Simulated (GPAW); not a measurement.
Computed O K edges (GPAW, LDA, full core hole (charged cell), supercells with 6.7 to 7.3 Å between holes, Gaussian full width 0.9 eV up to 4 eV, rising linearly to 3.5 eV at 25 eV, without spin-orbit coupling) of these absorbers are given in random order:
A. Bi2O3 (Pm): 1 Bi at 2.18 Å, 2 Bi at 2.24 Å and 1 Bi at 2.76 Å (distorted tetrahedral, site symmetry m)
B. Bi2O3 (P-3m1): 6 Bi at 2.65 Å (octahedral, site symmetry -3m)

Energy from 524.0 eV of photon energy (total-energy differences plus the lowest empty eigenvalue of the charged cell, less 8.8 eV, the free-atom term for the hole's spin); mean of 1 over the first 20 eV. In the free atom LDA prices this hole about 4 eV below PBE, which is itself good to a few eV.

```tsv
E (eV)	spectrum 1	spectrum 2
-2.0	0.00	0.00
-1.4	0.00	0.00
-0.8	0.00	0.00
-0.2	0.00	0.02
0.4	0.01	0.25
1.0	0.37	0.87
1.6	1.42	1.41
2.2	1.27	2.03
2.8	1.18	3.19
3.4	2.20	2.97
4.0	2.68	2.11
4.6	2.15	1.30
5.2	1.38	0.52
5.8	0.97	0.10
6.4	0.72	0.06
7.0	0.38	0.18
7.6	0.24	0.25
8.2	0.34	0.20
8.8	0.49	0.15
9.4	0.73	0.23
10.0	1.00	0.42
10.6	1.08	0.62
11.2	0.98	0.82
11.8	0.95	1.02
12.4	1.05	1.23
13.0	1.13	1.37
13.6	1.13	1.42
14.2	1.07	1.39
14.8	1.01	1.32
15.4	0.96	1.19
16.0	0.90	1.05
16.6	0.86	0.94
17.2	0.80	0.89
17.8	0.73	0.87
18.4	0.66	0.88
19.0	0.63	0.90
19.6	0.63	0.94
20.2	0.67	0.97
20.8	0.73	0.99
21.4	0.81	1.00
22.0	0.89	1.00
22.6	0.97	1.03
23.2	1.04	1.07
23.8	1.07	1.11
24.4	1.06	1.10
25.0	1.02	1.03
25.6	0.97	0.89
26.2	0.92	0.74
26.8	0.89	0.62
27.4	0.88	0.55
28.0	0.89	0.54
28.6	0.90	0.57
29.2	0.91	0.62
29.8	0.92	0.67
30.4	0.94	0.71
31.0	0.95	0.74
```

Q: Which spectrum belongs to which crystal?

Spectrum 1 is A (rising edge 525.2 eV, maxima 0.5 eV (1.54) and 2.6 eV (2.68) above its zero). Spectrum 2 is B (rising edge 524.8 eV, maxima 3.0 eV (3.34) and 13.6 eV (1.42) above its zero). After the best relative shift (up to 4 eV allowed) the shapes differ by 29 % r.m.s. (of the curve's own r.m.s. level). Between 0 and 20 eV on the axis shown, they part most near 2.8 eV, where Bi2O3 (P-3m1) is higher by 2.0. The rising edges span 0.4 eV, lowest for Bi2O3 (P-3m1).

 Lifetime broadening is put in by hand, and intensities beyond about 20 eV depend on it. Meshes are coarse enough for small ripples in Bi2O3 (Pm) and Bi2O3 (P-3m1). Bi2O3 (Pm) and Bi2O3 (P-3m1) have several inequivalent sites of the absorber; only the listed one is shown, while a measurement adds them all. The structures are entries of the Materials Project (computed), used as given.

Measured cost of this study's runs, whether or not they are used above (GPAW, LDA, Bi2O3, cutoff 500 eV), all on 4 MPI ranks of Arm Neoverse V2, shared host:

| run | atoms | k-mesh | spectrum's k-mesh | empty bands | core hole | wall time |
| --- | --- | --- | --- | --- | --- | --- |
| SCF | 5 | 7×7×4 | – | – | – | 20 s |
| SCF | 15 | 4×4×4 | – | – | – | 2.3 min |
| core-level spectrum | 15 | 4×4×4 | 4×4×4 | 139 | FCH | 6.5 min |
| SCF | 5 | 6×7×5 | – | – | – | 20 s |
| SCF | 20 | 3×3×3 | – | – | – | 1.9 min |
| core-level spectrum | 20 | 3×3×3 | 4×4×4 | 206 | FCH | 13 min |

[Logs are printed without paths, hosts, clocks, repeated set-up lines and the standing remarks that a program may print on its own settings, such as how far it seeks lower states.]

[Hosts, paths, dates, database ids (printed as entryN), source tags and the programs' standing remarks are cut or masked in the printed files.]
